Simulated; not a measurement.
## Neighbourhoods of single atoms in I-43d (COD entry) Si3N4, size series (28 atoms)

The cell holds 28 atoms: 12 Si and 16 N. Cell: a = 6.475 Å, b = 6.475 Å, c = 6.475 Å, α = 90.0°, β = 90.0°, γ = 90.0°. It derives from Si3N4 (I-43d, COD entry), repeated 1×1×1. I-43d (COD entry) Si3N4 (cell 6.475, 6.475, 6.475, 90, 90, 90), 1 x 1 x 1 conventional cells; every coordinate displaced by a Gaussian of 0.03 Å.

Computed with an electronic-structure code: Kohn-Sham DFT, PBE, PAW (set soft_2), plane waves; cutoff 420 eV, k-mesh 4×4×4, fixed occupations. Geometry: the geometry as built.

The whole cell was solved; only parts of it are printed.

A closer look about Si11, which bears the longest force: 49 atoms, nearest first, numbered in the order of the input, with positions taken from that point.

| atom | x | y | z | distance (Å) | bonds | Löwdin charge (e) | Fx | Fy | Fz (eV/Å) |
| --- | --- | --- | --- | --- | --- | --- | --- | --- | --- |
| Si11 | 0.00 | 0.00 | 0.00 | 0.00 | 4 | 1.43 | -0.37 | -0.90 | 3.03 |
| N19 | 0.19 | 1.37 | -0.93 | 1.67 | 3 | -0.96 | 0.41 | 1.47 | -0.94 |
| N28 | -0.14 | -1.41 | -0.95 | 1.71 | 3 | -0.95 | -0.77 | -0.90 | -0.35 |
| N14 | 1.40 | -0.23 | 1.08 | 1.78 | 3 | -0.95 | -0.31 | 0.52 | -0.10 |
| N21 | -1.43 | 0.20 | 1.10 | 1.81 | 3 | -0.95 | 1.43 | -1.59 | -0.29 |
| Si4 | -0.80 | 1.56 | -2.34 | 2.92 | 4 | 1.41 | -0.85 | 0.78 | -0.76 |
| Si6 | 1.61 | 2.41 | -0.74 | 2.99 | 4 | 1.42 | 1.05 | -0.80 | -0.25 |
| Si3 | -2.40 | 1.55 | 0.88 | 2.99 | 4 | 1.41 | -1.39 | 1.00 | -0.75 |
| Si5 | -1.53 | -2.46 | -0.75 | 3.00 | 4 | 1.41 | -1.54 | 0.57 | 1.02 |
| Si2 | 0.81 | -1.65 | -2.39 | 3.01 | 4 | 1.40 | 0.55 | 0.16 | -0.45 |
| Si1 | 2.42 | -1.59 | 0.89 | 3.03 | 4 | 1.42 | -0.08 | -1.43 | -1.34 |
| Si8 | 1.61 | 0.77 | 2.52 | 3.09 | 4 | 1.42 | 0.74 | 1.44 | -2.11 |
| Si7 | -1.65 | -0.85 | 2.53 | 3.14 | 4 | 1.41 | 0.89 | 0.84 | -1.40 |
| N15 | -1.85 | 0.18 | -2.56 | 3.16 | 3 | -0.95 | 0.24 | -0.35 | 0.37 |
| N24 | 1.84 | -0.18 | -2.60 | 3.19 | 3 | -0.96 | -1.04 | -2.37 | 1.33 |
| N25 | 0.21 | 1.77 | 2.70 | 3.24 | 3 | -0.94 | -0.29 | 0.43 | 0.25 |
| N18 | -0.21 | -1.85 | 2.65 | 3.24 | 3 | -0.94 | 0.11 | 0.19 | 0.86 |
| N26 | 3.02 | 1.38 | -0.57 | 3.37 | 3 | -0.95 | 0.27 | -0.33 | 0.25 |
| N16 | -1.42 | 2.99 | 0.68 | 3.38 | 3 | -0.95 | 0.63 | 0.45 | -0.39 |
| N17 | -3.01 | -1.45 | -0.52 | 3.38 | 3 | -0.94 | 0.25 | 0.02 | -0.41 |
| N23 | 1.46 | -3.08 | 0.64 | 3.47 | 3 | -0.95 | -1.14 | 0.97 | 1.75 |
| Si9 | 3.19 | -0.08 | -1.56 | 3.55 | 4 | 1.40 | 1.27 | 1.33 | 0.95 |
| Si12 | -0.01 | 3.20 | 1.68 | 3.61 | 4 | 1.40 | 0.72 | -0.34 | -0.41 |
| Si9 | -3.28 | -0.08 | -1.56 | 3.64 | 4 | 1.40 | 1.27 | 1.33 | 0.95 |
| Si12 | -0.01 | -3.28 | 1.68 | 3.68 | 4 | 1.40 | 0.72 | -0.34 | -0.41 |
| N23 | 1.46 | 3.39 | 0.64 | 3.75 | 3 | -0.95 | -1.14 | 0.97 | 1.75 |
| N26 | -3.46 | 1.38 | -0.57 | 3.77 | 3 | -0.95 | 0.27 | -0.33 | 0.25 |
| N17 | 3.46 | -1.45 | -0.52 | 3.79 | 3 | -0.94 | 0.25 | 0.02 | -0.41 |
| N16 | -1.42 | -3.48 | 0.68 | 3.82 | 3 | -0.95 | 0.63 | 0.45 | -0.39 |
| N22 | -1.80 | 3.04 | -2.14 | 4.13 | 3 | -0.94 | 0.66 | -0.94 | -0.64 |
| N13 | 1.83 | -3.06 | -2.13 | 4.15 | 3 | -0.94 | 0.19 | 0.52 | -1.15 |
| N25 | 0.21 | 1.77 | -3.77 | 4.17 | 3 | -0.94 | -0.29 | 0.43 | 0.25 |
| N27 | -3.04 | -1.85 | 2.25 | 4.21 | 3 | -0.95 | 0.18 | -0.29 | 1.42 |
| N20 | 3.09 | 1.76 | 2.29 | 4.23 | 3 | -0.94 | -0.97 | 0.77 | 0.92 |
| N18 | -0.21 | -1.85 | -3.82 | 4.25 | 3 | -0.94 | 0.11 | 0.19 | 0.86 |
| N24 | 1.84 | -0.18 | 3.87 | 4.29 | 3 | -0.96 | -1.04 | -2.37 | 1.33 |
| N15 | -1.85 | 0.18 | 3.91 | 4.33 | 3 | -0.95 | 0.24 | -0.35 | 0.37 |
| Si8 | 1.61 | 0.77 | -3.95 | 4.34 | 4 | 1.42 | 0.74 | 1.44 | -2.11 |
| Si7 | -1.65 | -0.85 | -3.94 | 4.36 | 4 | 1.41 | 0.89 | 0.84 | -1.40 |
| Si5 | -1.53 | 4.01 | -0.75 | 4.36 | 4 | 1.41 | -1.54 | 0.57 | 1.02 |
| N13 | 1.83 | 3.42 | -2.13 | 4.42 | 3 | -0.94 | 0.19 | 0.52 | -1.15 |
| N22 | -1.80 | -3.43 | -2.14 | 4.43 | 3 | -0.94 | 0.66 | -0.94 | -0.64 |
| Si6 | 1.61 | -4.06 | -0.74 | 4.43 | 4 | 1.42 | 1.05 | -0.80 | -0.25 |
| Si1 | -4.05 | -1.59 | 0.89 | 4.45 | 4 | 1.42 | -0.08 | -1.43 | -1.34 |
| Si3 | 4.07 | 1.55 | 0.88 | 4.45 | 4 | 1.41 | -1.39 | 1.00 | -0.75 |
| N20 | -3.39 | 1.76 | 2.29 | 4.45 | 3 | -0.94 | -0.97 | 0.77 | 0.92 |
| Si2 | 0.81 | -1.65 | 4.09 | 4.48 | 4 | 1.40 | 0.55 | 0.16 | -0.45 |
| Si4 | -0.80 | 1.56 | 4.13 | 4.49 | 4 | 1.41 | -0.85 | 0.78 | -0.76 |
| N27 | 3.44 | -1.85 | 2.25 | 4.50 | 3 | -0.95 | 0.18 | -0.29 | 1.42 |

The column of bonds counts only the pairs N-Si within 2.22 Å; other neighbours, such as metal atoms beside each other in a compound, aren't counted, and periodic images can show an atom twice.

The surroundings of N19, picked at random, nearest first, numbered as they follow in the input and with coordinates relative to it.

| atom | x | y | z | distance (Å) | bonds | Löwdin charge (e) | Fx | Fy | Fz (eV/Å) |
| --- | --- | --- | --- | --- | --- | --- | --- | --- | --- |
| N19 | 0.00 | 0.00 | 0.00 | 0.00 | 3 | -0.96 | 0.41 | 1.47 | -0.94 |
| Si11 | -0.19 | -1.37 | 0.93 | 1.67 | 4 | 1.43 | -0.37 | -0.90 | 3.03 |
| Si4 | -0.98 | 0.19 | -1.41 | 1.73 | 4 | 1.41 | -0.85 | 0.78 | -0.76 |
| Si6 | 1.42 | 1.04 | 0.19 | 1.77 | 4 | 1.42 | 1.05 | -0.80 | -0.25 |
| N16 | -1.61 | 1.62 | 1.61 | 2.80 | 3 | -0.95 | 0.63 | 0.45 | -0.39 |
| N28 | -0.33 | -2.78 | -0.02 | 2.80 | 3 | -0.95 | -0.77 | -0.90 | -0.35 |
| N24 | 1.65 | -1.55 | -1.67 | 2.81 | 3 | -0.96 | -1.04 | -2.37 | 1.33 |
| N14 | 1.21 | -1.60 | 2.02 | 2.84 | 3 | -0.95 | -0.31 | 0.52 | -0.10 |
| N21 | -1.62 | -1.17 | 2.03 | 2.85 | 3 | -0.95 | 1.43 | -1.59 | -0.29 |
| N26 | 2.83 | 0.01 | 0.36 | 2.85 | 3 | -0.95 | 0.27 | -0.33 | 0.25 |
| N23 | 1.27 | 2.02 | 1.57 | 2.86 | 3 | -0.95 | -1.14 | 0.97 | 1.75 |
| N25 | 0.02 | 0.40 | -2.84 | 2.87 | 3 | -0.94 | -0.29 | 0.43 | 0.25 |
| N22 | -1.99 | 1.67 | -1.21 | 2.87 | 3 | -0.94 | 0.66 | -0.94 | -0.64 |
| N15 | -2.04 | -1.19 | -1.63 | 2.87 | 3 | -0.95 | 0.24 | -0.35 | 0.37 |
| N13 | 1.64 | 2.05 | -1.20 | 2.88 | 3 | -0.94 | 0.19 | 0.52 | -1.15 |
| Si5 | -1.72 | 2.64 | 0.18 | 3.16 | 4 | 1.41 | -1.54 | 0.57 | 1.02 |
| Si3 | -2.59 | 0.18 | 1.81 | 3.17 | 4 | 1.41 | -1.39 | 1.00 | -0.75 |
| Si12 | -0.19 | 1.83 | 2.61 | 3.19 | 4 | 1.40 | 0.72 | -0.34 | -0.41 |
| Si8 | 1.42 | -0.60 | -3.02 | 3.39 | 4 | 1.42 | 0.74 | 1.44 | -2.11 |
| Si9 | 3.00 | -1.45 | -0.63 | 3.39 | 4 | 1.40 | 1.27 | 1.33 | 0.95 |
| Si2 | 0.62 | -3.02 | -1.46 | 3.41 | 4 | 1.40 | 0.55 | 0.16 | -0.45 |
| N25 | 0.02 | 0.40 | 3.64 | 3.66 | 3 | -0.94 | -0.29 | 0.43 | 0.25 |
| N26 | -3.64 | 0.01 | 0.36 | 3.66 | 3 | -0.95 | 0.27 | -0.33 | 0.25 |
| N28 | -0.33 | 3.69 | -0.02 | 3.71 | 3 | -0.95 | -0.77 | -0.90 | -0.35 |
| Si8 | 1.42 | -0.60 | 3.45 | 3.78 | 4 | 1.42 | 0.74 | 1.44 | -2.11 |
| Si2 | 0.62 | 3.46 | -1.46 | 3.80 | 4 | 1.40 | 0.55 | 0.16 | -0.45 |
| Si9 | -3.47 | -1.45 | -0.63 | 3.82 | 4 | 1.40 | 1.27 | 1.33 | 0.95 |
| Si1 | 2.23 | -2.96 | 1.82 | 4.13 | 4 | 1.42 | -0.08 | -1.43 | -1.34 |
| Si7 | -1.84 | -2.22 | -3.01 | 4.17 | 4 | 1.41 | 0.89 | 0.84 | -1.40 |
| Si5 | -1.72 | -3.83 | 0.18 | 4.21 | 4 | 1.41 | -1.54 | 0.57 | 1.02 |
| Si10 | 3.08 | 1.86 | -2.23 | 4.24 | 4 | 1.40 | -0.83 | -1.19 | -0.38 |
| Si12 | -0.19 | 1.83 | -3.86 | 4.28 | 4 | 1.40 | 0.72 | -0.34 | -0.41 |
| N17 | -3.20 | -2.82 | 0.41 | 4.29 | 3 | -0.94 | 0.25 | 0.02 | -0.41 |
| Si3 | 3.88 | 0.18 | 1.81 | 4.29 | 4 | 1.41 | -1.39 | 1.00 | -0.75 |

The column of bonds counts only the pairs N-Si within 2.22 Å; other neighbours, such as metal atoms beside each other in a compound, aren't counted, and periodic images can show an atom twice.

Length of the force by element:

| element | coordination | atoms | mean length of the force (eV/Å) | spread | least | most |
| --- | --- | --- | --- | --- | --- | --- |
| N | all | 16 | 1.28 | 0.702 | 0.486 | 2.91 |
| Si | all | 12 | 1.78 | 0.658 | 0.734 | 3.18 |

Löwdin charges by element (they lack the spilled electrons, 0.063 e an atom on average):

| element | coordination | atoms | mean charge (e) | spread | least | most |
| --- | --- | --- | --- | --- | --- | --- |
| N | all | 16 | -0.948 | 0.0061 | -0.963 | -0.941 |
| Si | all | 12 | 1.41 | 0.0101 | 1.40 | 1.43 |

The geometry starts from published positions, was displaced at random and isn't relaxed at this level: its force components are 0.96 eV/Å r.m.s. The Löwdin charges lack the electrons that the projection spills, 0.063 e an atom on average.

Cost of the run (SCF and DOS, PBE, Si3N4, 28 atoms, k-mesh 4×4×4, cutoff 420 eV): 29 s of wall time on 4 threads of Arm Neoverse V2, shared host.

[Hosts, paths, dates, database ids (printed as entryN), source tags and the programs' standing remarks are cut or masked in the printed files.]
